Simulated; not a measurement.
## H_i (bond centre, by O) in TiO2 (Pbcn), charge −1

One charge state (−1) of a hydrogen interstitial in TiO2 (Pbcn), run in a cell of 96 host atoms with 1 H put in.

Main program and level: unnamed code; plane-wave PAW DFT, r2SCAN; relaxation and single points of a defect supercell at fixed charge in a uniform background.

## 1. Starting point

The cell holds 97 atoms: 32 Ti, 64 O and 1 H. Cell: a = 9.092 Å, b = 11.028 Å, c = 9.789 Å, α = 90.0°, β = 90.0°, γ = 90.0°. It derives from TiO2 (space group Pbcn). Nearest the centre at fractional (0.318, 0.611, 0.583): H97 at 0.00 Å, Ti39 at 0.93 Å, O47 at 0.94 Å, O36 at 2.23 Å, O45 at 2.25 Å, O41 at 2.26 Å, O46 at 2.30 Å, Ti76 at 2.64 Å. The cell carries charge −1.

The host's dielectric constants go in as inputs: (8.12, 6.56, 7.66) for the electrons alone, (96.87, 32.60, 88.33) with the ions, computed on the host (DFPT, PBEsol, on the r2SCAN cell), and a cell off the functional's own equilibrium shifts the ionic part.

The cell's shortest repeat is 9.1 Å.

The total moment is held at 2 μB.

## 2. Relaxation, r2SCAN

Each atom starts 0.05 Å or so off its site in a random direction. Forces are taken at one point at (¼, ¼, ¼). The cell holds 1 electron more than the neutral one, with a uniform background that keeps it neutral on the whole. The moment is locked at 2 μB to get this spin state; other moments, where tried, are runs of their own.

Input file qm1_M2.relax/input.yaml:

```yaml
crystal:
  lattice:
    - [9.09219236, 0.0, 0.0]
    - [0.0, 11.02767219, 0.0]
    - [0.0, 0.0, 9.78926936]
  atoms:
    - { symbol: Ti, position: [0.25, 0.33790918, 0.375] }
    - { symbol: Ti, position: [0.0, 0.41209082, 0.125] }
[... 3 atom lines left out ...]
    - { symbol: O, position: [0.11443544, 0.44091944, 0.45958336] }
    - { symbol: O, position: [0.38556456, 0.44091944, 0.29041664] }
[... 5 atom lines left out ...]
    - { symbol: Ti, position: [0.25, 0.33790918, 0.875] }
    - { symbol: Ti, position: [0.0, 0.41209082, 0.625] }
[... 2 atom lines left out ...]
    - { symbol: O, position: [0.36443544, 0.30908056, 0.54041664] }
    - { symbol: O, position: [0.11443544, 0.44091944, 0.95958336] }
    - { symbol: O, position: [0.38556456, 0.44091944, 0.79041664] }
    - { symbol: O, position: [0.13556456, 0.30908056, 0.70958336] }
[... 4 atom lines left out ...]
    - { symbol: Ti, position: [0.25, 0.83790918, 0.375] }
[... 1 atom line left out ...]
    - { symbol: Ti, position: [0.25, 0.66209082, 0.125] }
    - { symbol: Ti, position: [0.0, 0.58790918, 0.375] }
[... 1 atom line left out ...]
    - { symbol: O, position: [0.11443544, 0.94091944, 0.45958336] }
    - { symbol: O, position: [0.38556456, 0.94091944, 0.29041664] }
    - { symbol: O, position: [0.13556456, 0.80908056, 0.20958336] }
    - { symbol: O, position: [0.36443544, 0.69091944, 0.29041664] }
    - { symbol: O, position: [0.11443544, 0.55908056, 0.20958336] }
    - { symbol: O, position: [0.38556456, 0.55908056, 0.04041664] }
    - { symbol: O, position: [0.13556456, 0.69091944, 0.45958336] }
    - { symbol: Ti, position: [0.25, 0.83790918, 0.875] }
    - { symbol: Ti, position: [0.0, 0.91209082, 0.625] }
    - { symbol: Ti, position: [0.25, 0.66209082, 0.625] }
    - { symbol: Ti, position: [0.0, 0.58790918, 0.875] }
    - { symbol: O, position: [0.36443544, 0.80908056, 0.54041664] }
[... 1 atom line left out ...]
    - { symbol: O, position: [0.38556456, 0.94091944, 0.79041664] }
    - { symbol: O, position: [0.13556456, 0.80908056, 0.70958336] }
    - { symbol: O, position: [0.36443544, 0.69091944, 0.79041664] }
    - { symbol: O, position: [0.11443544, 0.55908056, 0.70958336] }
    - { symbol: O, position: [0.38556456, 0.55908056, 0.54041664] }
    - { symbol: O, position: [0.13556456, 0.69091944, 0.95958336] }
[... 5 atom lines left out ...]
    - { symbol: O, position: [0.61443544, 0.44091944, 0.45958336] }
[... 7 atom lines left out ...]
    - { symbol: Ti, position: [0.5, 0.41209082, 0.625] }
[... 5 atom lines left out ...]
    - { symbol: O, position: [0.63556456, 0.30908056, 0.70958336] }
[... 7 atom lines left out ...]
    - { symbol: Ti, position: [0.5, 0.58790918, 0.375] }
[... 5 atom lines left out ...]
    - { symbol: O, position: [0.61443544, 0.55908056, 0.20958336] }
[... 1 atom line left out ...]
    - { symbol: O, position: [0.63556456, 0.69091944, 0.45958336] }
[... 1 atom line left out ...]
    - { symbol: Ti, position: [0.5, 0.91209082, 0.625] }
    - { symbol: Ti, position: [0.75, 0.66209082, 0.625] }
    - { symbol: Ti, position: [0.5, 0.58790918, 0.875] }
    - { symbol: O, position: [0.86443544, 0.80908056, 0.54041664] }
[... 2 atom lines left out ...]
    - { symbol: O, position: [0.63556456, 0.80908056, 0.70958336] }
    - { symbol: O, position: [0.86443544, 0.69091944, 0.79041664] }
    - { symbol: O, position: [0.61443544, 0.55908056, 0.70958336] }
    - { symbol: O, position: [0.88556456, 0.55908056, 0.54041664] }
[... 1 atom line left out ...]
    - { symbol: H, position: [0.317863, 0.611321, 0.582838] }
  host:
    repeats: [2, 2, 2]
    atoms:
      - { symbol: Ti, position: [0.5, 0.67581836, 0.75] }
      - { symbol: Ti, position: [0.0, 0.82418164, 0.25] }
      # ... 10 more atoms of the perfect host
total_charge: -1
basis:
  ecutwfc: 500
  xc_grid: 2
hamiltonian:
  xc: r2scan
  pseudopotentials: { kind: paw, paw: { folder: soft_1 } }
kpoints:
  mp_grid: { grid: [1, 1, 1], shift: [0.25, 0.25, 0.25] }
magnetization:
  spin_polarized: true
  initial_magnetization: 2
  spin_locking: { lock_magnetization: hard }
scf:
  occupations: { method: fixed }
  max_iter: 80
output:
  forces: true
  charged_corrections:
    epsilon: [8.12, 6.56, 7.66]
    static_epsilon: [96.87, 32.6, 88.33]
    defect_position: [0.317863, 0.611321, 0.582838]
relax:
  f_tol: 0.02
  max_steps: 80
  random_displacement: { amplitude: 0.05, seed: 7738 }
checkpoint:
  write: "../qm1_M2.relax.run"
  compress: false
  write_wavefunctions: true
  write_every: 100000
```

Launch:

```console
> dft run input.yaml --threads 4 --pin off --max-ram 15073MiB --backend cpu --events-out ev --progress --plain --runs-dir out
```

Numbers of over 12 decimals in the logs are rounded to 6 here.

The program printed:

```text
[... repeated set-up lines and file paths are left out, and long positions are rounded to six places ...]
Warning: This run holds its total moment fixed (magnetization.spin_locking.lock_magnetization: hard) and mixes its density by anderson or broyden (scf.mixing.algorithm, typed or taken by auto). [...]
Engine: dft, aarch64-unknown-linux-gnu
Pseudopotentials: kind: paw
Pseudopotential: Ti, paw, valence charge 12, recommended cutoff 500 eV (meta_gga), soft_1/Ti.paw
Pseudopotential: O, paw, valence charge 6, recommended cutoff 500 eV (meta_gga), soft_1/O.paw
Pseudopotential: H, paw, valence charge 1, recommended cutoff 500 eV (meta_gga), soft_1/H.paw
Functional definition: r2SCAN
  parameter k0 = 0.174
  parameter k1 = 0.065
  parameter a1 = 4.9479
  exchange = r2scan_x(k0 = k0, k1 = k1, a1 = a1)
  correlation = r2scan_c
Crystal: 97 atoms, lattice volume = 981.528 Å³
Basis set: ecut = 500 eV, 24899 PW (Γ), exchange–correlation on 144×162×144 points (8 copies of the dense FFT grid, shifted against one another)
Bands: 483, of which v1, the nominal top of the filled ones, is band 385 counted from 1 (384 counted from 0)
Symmetry: 1 space group operations
k-points: 1
Non-local potential: Ti, projectors of the file, l = 0: 3, l = 1: 2, l = 2: 3, l = 3: 1
Non-local potential: O, projectors of the file, l = 0: 2, l = 1: 2, l = 2: 1
Non-local potential: H, projectors of the file, l = 0: 2, l = 1: 1
PAW form: soft (Blöchl's): semilocal exchange-correlation on the pseudo side does not see the compensation charge
PAW frozen core: Ti, regenerated for the run's functional (the file was generated under x = pbe(κ = 0.804, μ = 0.219515), c = pbe(β = 0.066725))
PAW frozen core: O, regenerated for the run's functional (the file was generated under x = pbe(κ = 0.804, μ = 0.219515), c = pbe(β = 0.066725))
PAW one-centre angular grid: Ti, 590 points (default); XC on 160 Gauss nodes
PAW one-centre angular grid: O, 302 points (default); XC on 160 Gauss nodes
PAW one-centre angular grid: H, 302 points (default); XC on 160 Gauss nodes
Initial density: superposition of atomic densities (chi_scale 0.1, normalization cell, long waves kept (reshape's long-wave potential 0.10 eV rms))
Starting moments: Σ|m| = 2 μB on 97 of 97 sites
Initial wavefunctions: pseudopotential atomic-orbital guess
Functional: x = r2scan, c = r2scan; τ floored in thin density (d = 2e-4 eV/Å³)
SCF iter   1: F=—  HF=-116667.786474 eV  |F-HF|=—  |Δ(HF+E_count)|=         —  Δρ=5.08e-2 (↑5.08e-2 ↓4.10e-2)  dr2=8.96e1  dr2_τ=3.10e0  dr2_m=1.64e0  M=2.000 μB ∫|m|=2.161 μB  β_m=1.20  ethr=3.10e-3  ⟨swp⟩=4.0  Hψ=3702  notcnv=0  defer=145
preconditioner: auto → Resta (q_TF=auto, 2.620 Å⁻¹)  ε∞=7.1  [insulator: Δε(μ)=0.691 eV  Ē_g=10.865 eV  n_scr=286 (ndim 8)  ℏωp=26.9 eV  f_vac=0.000  ε∞_Penn≈7.1]
spin=Collinear: Resta preconditioning applied to the charge; magnetization (m = ρ↑ − ρ↓) channel mixes plain (no charge-response kernel on spin).
SCF iter   2: F=—  HF=-116663.909487 eV  |F-HF|=—  |Δ(HF+E_count)|=    3.88e0  Δρ=2.42e-2 (↑2.42e-2 ↓2.42e-2)  dr2=1.71e1  dr2_τ=3.80e-1  dr2_m=5.54e-1  M=2.000 μB ∫|m|=2.115 μB  β_m=1.20  ethr=3.10e-3  ⟨swp⟩=2.5  Hψ=1793  notcnv=0  defer=173  κ⁻¹=1.0e0(r=1)
SCF iter   3: F=—  HF=-116667.013799 eV  |F-HF|=—  |Δ(HF+E_count)|=    3.10e0  Δρ=1.71e-2 (↑1.71e-2 ↓1.65e-2)  dr2=8.24e0  dr2_τ=1.26e-1  dr2_m=4.40e-2  M=2.000 μB ∫|m|=2.202 μB  β_m=1.20  ethr=2.22e-3  ⟨swp⟩=2.5  Hψ=2171  notcnv=0  defer=167  κ⁻¹=5.6e-2(r=2)
SCF iter   4: F=—  HF=-116667.989348 eV  |F-HF|=—  |Δ(HF+E_count)|=   9.76e-1  Δρ=1.42e-2 (↑1.42e-2 ↓1.07e-2)  dr2=4.53e0  dr2_τ=8.47e-2  dr2_m=2.58e-1  M=2.000 μB ∫|m|=2.299 μB  β_m=1.20  ethr=1.07e-3  ⟨swp⟩=3.0  Hψ=2148  notcnv=0  defer=171  κ⁻¹=4.1e-2(r=3)
SCF iter   5: F=—  HF=-116668.370836 eV  |F-HF|=—  |Δ(HF+E_count)|=   3.81e-1  Δρ=6.49e-3 (↑6.49e-3 ↓6.48e-3)  dr2=1.23e0  dr2_τ=1.98e-2  dr2_m=2.44e-3  M=2.000 μB ∫|m|=2.360 μB  β_m=1.20  ethr=5.89e-4  ⟨swp⟩=2.5  Hψ=1719  notcnv=0  defer=173  κ⁻¹=9.1e-3(r=4)
SCF iter   6: F=—  HF=-116668.495421 eV  |F-HF|=—  |Δ(HF+E_count)|=   1.25e-1  Δρ=3.18e-3 (↑3.18e-3 ↓2.33e-3)  dr2=2.84e-1  dr2_τ=5.35e-3  dr2_m=1.24e-2  M=2.000 μB ∫|m|=2.407 μB  β_m=1.20  ethr=1.59e-4  ⟨swp⟩=2.5  Hψ=1661  notcnv=0  defer=186  κ⁻¹=2.1e-3(r=5)
SCF iter   7: F=—  HF=-116668.512262 eV  |F-HF|=—  |Δ(HF+E_count)|=   1.68e-2  Δρ=1.70e-3 (↑1.70e-3 ↓1.50e-3)  dr2=7.02e-2  dr2_τ=1.51e-3  dr2_m=1.62e-3  M=2.000 μB ∫|m|=2.415 μB  β_m=1.20  ethr=3.68e-5  ⟨swp⟩=3.0  Hψ=1555  notcnv=0  defer=191  κ⁻¹=6.0e-4(r=6)
SCF iter   8: F=—  HF=-116668.523443 eV  |F-HF|=—  |Δ(HF+E_count)|=   1.12e-2  Δρ=1.07e-3 (↑1.06e-3 ↓1.07e-3)  dr2=3.05e-2  dr2_τ=6.57e-4  dr2_m=2.78e-4  M=2.000 μB ∫|m|=2.413 μB  β_m=1.20  ethr=9.11e-6  ⟨swp⟩=2.5  Hψ=1635  notcnv=0  defer=192  κ⁻¹=2.2e-4(r=7)
SCF iter   9: F=—  HF=-116668.534090 eV  |F-HF|=—  |Δ(HF+E_count)|=   1.06e-2  Δρ=7.94e-4 (↑7.94e-4 ↓5.16e-4)  dr2=1.45e-2  dr2_τ=2.61e-4  dr2_m=7.40e-4  M=2.000 μB ∫|m|=2.405 μB  β_m=1.20  ethr=3.96e-6  ⟨swp⟩=3.0  Hψ=1547  notcnv=0  defer=192  κ⁻¹=2.8e-5(r=8)
SCF iter  10: F=—  HF=-116668.535277 eV  |F-HF|=—  |Δ(HF+E_count)|=   1.19e-3  Δρ=3.78e-4 (↑3.78e-4 ↓3.38e-4)  dr2=3.41e-3  dr2_τ=7.43e-5  dr2_m=1.46e-4  M=2.000 μB ∫|m|=2.404 μB  β_m=1.20  ethr=1.89e-6  ⟨swp⟩=2.0  Hψ=1526  notcnv=0  defer=192  κ⁻¹=1.3e-4(r=8)
SCF iter  11: F=—  HF=-116668.537661 eV  |F-HF|=—  |Δ(HF+E_count)|=   2.38e-3  Δρ=2.47e-4 (↑2.47e-4 ↓2.03e-4)  dr2=1.41e-3  dr2_τ=2.67e-5  dr2_m=4.14e-5  M=2.000 μB ∫|m|=2.401 μB  β_m=1.20  ethr=4.43e-7  ⟨swp⟩=2.0  Hψ=1513  notcnv=0  defer=189  κ⁻¹=4.8e-5(r=8)
SCF iter  12: F=—  HF=-116668.537791 eV  |F-HF|=—  |Δ(HF+E_count)|=   1.29e-4  Δρ=1.32e-4 (↑1.32e-4 ↓1.14e-4)  dr2=3.68e-4  dr2_τ=8.69e-6  dr2_m=1.27e-5  M=2.000 μB ∫|m|=2.399 μB  β_m=1.20  ethr=1.83e-7  ⟨swp⟩=2.0  Hψ=1537  notcnv=0  defer=190  κ⁻¹=6.9e-5(r=8)
SCF iter  13: F=—  HF=-116668.537885 eV  |F-HF|=—  |Δ(HF+E_count)|=   9.44e-5  Δρ=6.82e-5 (↑6.82e-5 ↓5.52e-5)  dr2=9.90e-5  dr2_τ=2.25e-6  dr2_m=3.98e-6  M=2.000 μB ∫|m|=2.398 μB  β_m=1.20  ethr=4.78e-8  ⟨swp⟩=2.5  Hψ=1549  notcnv=0  defer=190  κ⁻¹=2.8e-5(r=8)
SCF iter  14: F=—  HF=-116668.537913 eV  |F-HF|=—  |Δ(HF+E_count)|=   2.80e-5  Δρ=3.21e-5 (↑3.21e-5 ↓2.94e-5)  dr2=1.93e-5  dr2_τ=5.23e-7  dr2_m=7.93e-7  M=2.000 μB ∫|m|=2.397 μB  β_m=1.20  ethr=1.29e-8  ⟨swp⟩=2.0  Hψ=1561  notcnv=0  defer=190  κ⁻¹=6.8e-5(r=8)
SCF iter  15: F=-116668.537920 eV  HF=-116668.537919 eV  |F-HF|=1.17e-6  |Δ(HF+E_count)|=   6.25e-6  Δρ=2.07e-5 (↑2.07e-5 ↓1.99e-5)  dr2=8.76e-6  dr2_τ=1.92e-7  dr2_m=1.25e-7  M=2.000 μB ∫|m|=2.397 μB  ethr=1.30e-9  ⟨swp⟩=3.5  Hψ=2432  notcnv=0
[...]
SCF iter   3: F=—  HF=-116685.143606 eV  |F-HF|=—  |Δ(HF+E_count)|=   1.76e-3  Δρ=3.15e-5 (↑3.15e-5 ↓2.80e-5)  dr2=1.78e-5  dr2_τ=5.48e-7  dr2_m=1.08e-6  M=2.000 μB ∫|m|=2.585 μB  β_m=1.20  ethr=9.29e-9  ⟨swp⟩=3.0  Hψ=1553  notcnv=0  defer=152  κ⁻¹=1.5e-1(r=2)
SCF iter   4: F=—  HF=-116685.143609 eV  |F-HF|=—  |Δ(HF+E_count)|=   3.09e-6  Δρ=2.08e-5 (↑2.08e-5 ↓2.06e-5)  dr2=9.83e-6  dr2_τ=2.18e-7  dr2_m=4.28e-8  M=2.000 μB ∫|m|=2.585 μB  β_m=1.20  ethr=2.31e-9  ⟨swp⟩=2.0  Hψ=1354  notcnv=0  defer=152  κ⁻¹=7.6e-3(r=3)
SCF iter   5: F=—  HF=-116685.143610 eV  |F-HF|=—  |Δ(HF+E_count)|=   1.35e-6  Δρ=1.58e-5 (↑1.58e-5 ↓1.02e-5)  dr2=5.55e-6  dr2_τ=1.04e-7  dr2_m=3.34e-7  M=2.000 μB ∫|m|=2.585 μB  β_m=1.20  ethr=1.28e-9  ⟨swp⟩=2.0  Hψ=1548  notcnv=0  defer=152  κ⁻¹=2.2e-3(r=4)
SCF iter   6: F=—  HF=-116685.143611 eV  |F-HF|=—  |Δ(HF+E_count)|=   3.99e-7  Δρ=4.65e-6 (↑4.65e-6 ↓4.55e-6)  dr2=7.25e-7  dr2_τ=1.16e-8  dr2_m=2.80e-9  M=2.000 μB ∫|m|=2.585 μB  β_m=1.20  ethr=7.21e-10  ⟨swp⟩=2.0  Hψ=1524  notcnv=0  defer=152  κ⁻¹=7.9e-4(r=5)
SCF iter   7: F=—  HF=-116685.143611 eV  |F-HF|=—  |Δ(HF+E_count)|=   1.28e-7  Δρ=2.30e-6 (↑2.30e-6 ↓2.28e-6)  dr2=1.18e-7  dr2_τ=2.72e-9  dr2_m=7.83e-10  M=2.000 μB ∫|m|=2.585 μB  β_m=1.20  ethr=9.41e-11  ⟨swp⟩=2.0  Hψ=1544  notcnv=0  defer=152  κ⁻¹=9.3e-5(r=6)
SCF iter   8: F=-116685.143611 eV  HF=-116685.143611 eV  |F-HF|=9.14e-9  |Δ(HF+E_count)|=   2.59e-8  Δρ=1.47e-6 (↑1.47e-6 ↓1.43e-6)  dr2=4.40e-8  dr2_τ=1.06e-9  dr2_m=6.53e-10  M=2.000 μB ∫|m|=2.585 μB  ethr=1.30e-11  ⟨swp⟩=3.5  Hψ=2131  notcnv=0
SCF 21 converged in 8 iterations: F = -116685.143611 eV  dr2 = 4.40e-8
relax step  21: F+E_penalty+E_count = -116685.14361082 eV  Δ(F+E_penalty+E_count) = -1.632e-4 eV  max|allowed force component| = 1.374e-2 eV/Å  Δτ_max = 0.0015 Å  (8 SCF iters, accepted)
NSCF: frozen V_eff on 1 k-points
the band table was solved once a step of the walk had ended and its energy, with any forces and stress, was formed, with the checks that follow a solve (3522 applications of the Hamiltonian). They found nothing against the state; [...]
iter 1 solved again at ethr=5.74e-12 eV; its pass at ethr=3.10e-3 eV (dr2=4.42e-8 eV) is discarded
SCF iter   1: F=—  HF=-116685.143611 eV  |F-HF|=—  |Δ(HF+E_count)|=         —  Δρ=1.47e-6 (↑1.47e-6 ↓1.44e-6)  dr2=4.41e-8  dr2_τ=1.06e-9  dr2_m=6.52e-10  M=2.000 μB ∫|m|=2.585 μB  β_m=1.20  ethr=5.74e-12  ⟨swp⟩=1.0  Hψ=2684  notcnv=0
SCF iter   2: F=-116685.143611 eV  HF=-116685.143611 eV  |F-HF|=5.24e-9  |Δ(HF+E_count)|=   7.14e-9  Δρ=1.08e-6 (↑1.08e-6 ↓1.06e-6)  dr2=2.77e-8  dr2_τ=5.78e-10  dr2_m=5.14e-11  M=2.000 μB ∫|m|=2.585 μB  ethr=5.72e-12  ⟨swp⟩=2.0  Hψ=1744  notcnv=0
SCF 22 converged in 2 iterations: F = -116685.143611 eV  dr2 = 2.77e-8
NSCF: frozen V_eff on 1 k-points
the band table was solved once a step of the walk had ended and its energy, with any forces and stress, was formed, with the checks that follow a solve (2755 applications of the Hamiltonian). They found nothing against the state; [...]
SCF converged after 2 iterations
Stability not checked: this state was not tested for a lower state beside it, because the mixer in use, unlike msr1, does not test its closes by its own steps (another_mixer; see scf.mixing.algorithm and scf.lower_state_search)
Magnetization: 2.0000 μB (386.0000 up, 384.0000 down)
Absolute magnetization: 2.5839 μB (∫|ρ↑−ρ↓|, with the PAW one-centre terms)
Spin contamination: 0.0071 ħ² per cell (⟨S²⟩ above its minimum at these occupations)
Per-site moments (μB) at R_I (Å): [(0.018033, 0.770437), (0.042379, 0.769483), (0.025696, 0.769401), [... 94 left out ...]
Free energy (F): -116685.143611 eV
Harris-Foulkes:  -116685.143611 eV  (|F-HF|=5.24e-9)
Internal energy: -116685.143611 eV  (E = F + TS)
E sigma→0 (E₀):  -116685.143611 eV
Fermi energy:    11.723696 (↑ 11.723696, ↓ 8.483837) eV
--- Per-component energies (eV) ---
  E_band       = -6786.627515
  E_kinetic    = 19852.308235
  E_local      = -49520.391229  (includes V_loc(G=0)·N_el)
  E_nonlocal   = 5106.572316
  E_hartree    = 18647.766442
  E_xc         = -8210.831364
  E_vxc        = -11797.545649  (∫ρ·V_xc dr)
  E_paw        = -44082.205969  (= ΣΔE_a)
  E_vpaw       = -8477.239531  (= ΣTr[D̂ρ^β])
  E_aug_tail   = 0.016569  (compensation charges beyond the density's cutoff)
  E_vtau       = 754.118440  (kinetic-family band-sum trace: ∫τ·v_τ [+ j·A + Jᵃ·Aᵃ] dr)
  E_ewald      = -58468.223775
  E_core_change = -10.154836  (= ΣΔE_core)
  E_smearing   = -0.000000  (= −TS)
  E_closure    = 0.000000  (closes the sum)
  E_deformation_potential = -19.176530  (in the stress; not in F)
  Σ components = -116685.143611   (vs F -116685.143611, Δ=0.00e0)
--- Forces (eV/Å), atoms counted from 1 ---
  atom   1  Ti     0.00228373    -0.00041193     0.00135090
  atom   2  Ti    -0.00250635    -0.00043021    -0.00301123
  [... 16 atoms left out ...]
  atom  19  O     -0.00079299     0.00004210     0.00183596
  [... 16 atoms left out ...]
  atom  36  O     -0.00019789     0.00162040    -0.00092824
  [... 2 atoms left out ...]
  atom  39  Ti     0.00243615    -0.00026303     0.00378537
  [... 1 atom left out ...]
  atom  41  O     -0.00266750     0.00006361     0.00031231
  [... 3 atoms left out ...]
  atom  45  O     -0.00092589     0.00041073     0.00135783
  atom  46  O     -0.00173383    -0.00096404     0.00109233
  atom  47  O     -0.01379901    -0.00468120    -0.00453543
  [... 14 atoms left out ...]
  atom  62  Ti    -0.00264384     0.00254943    -0.00141763
  [... 13 atoms left out ...]
  atom  76  Ti    -0.00150131    -0.00396481    -0.00066145
  [... 20 atoms left out ...]
  atom  97  H      0.00859972     0.00192009     0.00327938
  max |Σ_I F_I| component: 5.07e-3 eV/Å
--- Charged-cell corrections in eV (Makov–Payne, q = -1.000 e, ε = [96.870, 32.600, 88.330]) ---
  F (periodic)     = -116685.143611  (uncorrected; the corrections below are reported, never added to it)
  E_corr1          = +0.025420  (monopole, q²α_M/2ε̄L, of the cell on which ε is isotropic)
  F Makov-Payne    = -116685.118191  (F + E_corr1; no measured alignment; for a localised charge, not one spread in a band: unchecked)
  no potential alignment in this run, which stands beside a crystal: run the host's input off dft write-host-input, and read the two finished runs by dft place-levels (neither reads a slab, a wire or a sheet, whose cell leaves a vacuum)
--- Band table (eV) ---
  k-point 0 ↑: bands = ["-49.9434", "-49.9292", "-49.9286", "-49.9184", [... 475 left out ...] "13.7302", "14.2906", "14.3625", "14.4400"]
  k-point 0 ↓: bands = ["-49.8944", "-49.8887", "-49.8832", "-49.8771", [... 475 left out ...] "13.8799", "14.3324", "14.4098", "14.4792"]
--- Relaxed structure (21 steps of the walk, 18 accepted, 0 SCFs on fresh bases) ---
  F+E_penalty+E_count = -116685.14361082 eV   max|allowed force component| = 1.374e-2 eV/Å
  atoms:
    - { symbol: Ti, position: [0.248086, 0.337189, 0.373904] }
    - { symbol: Ti, position: [-0.000707, 0.412055, 0.125259] }
    [... 16 atoms left out ...]
    - { symbol: O, position: [0.385076, 0.438960, 0.789191] }
    [... 16 atoms left out ...]
    - { symbol: O, position: [0.132780, 0.690239, 0.457316] }
    [... 2 atoms left out ...]
    - { symbol: Ti, position: [0.229809, 0.676453, 0.633125] }
    [... 1 atom left out ...]
    - { symbol: O, position: [0.360832, 0.811257, 0.541628] }
    [... 3 atoms left out ...]
    - { symbol: O, position: [0.364613, 0.689034, 0.791121] }
    - { symbol: O, position: [0.109859, 0.558621, 0.710007] }
    - { symbol: O, position: [0.391863, 0.568739, 0.547259] }
    [... 14 atoms left out ...]
    - { symbol: Ti, position: [0.501377, 0.405186, 0.626419] }
    [... 13 atoms left out ...]
    - { symbol: Ti, position: [0.504771, 0.586381, 0.361527] }
    [... 20 atoms left out ...]
    - { symbol: H, position: [0.467810, 0.611914, 0.599398] }
```

It took 37 min on 4 threads of Arm Neoverse V2, shared host; peak memory 6.8 GiB.

[end of part 1 of 2]

[Logs are printed without paths, hosts, clocks, repeated set-up lines and the standing remarks that a program may print on its own settings, such as how far it seeks lower states.]

[Hosts, paths, dates, database ids (printed as entryN), source tags and the programs' standing remarks are cut or masked in the printed files.]

[A defect's name tells the site on which it was built; relaxed atoms can leave that site.]

[For some hosts the program warned that the k-mesh of the response run may be too coarse for force constants and the static dielectric constant; such warnings are not shown here.]
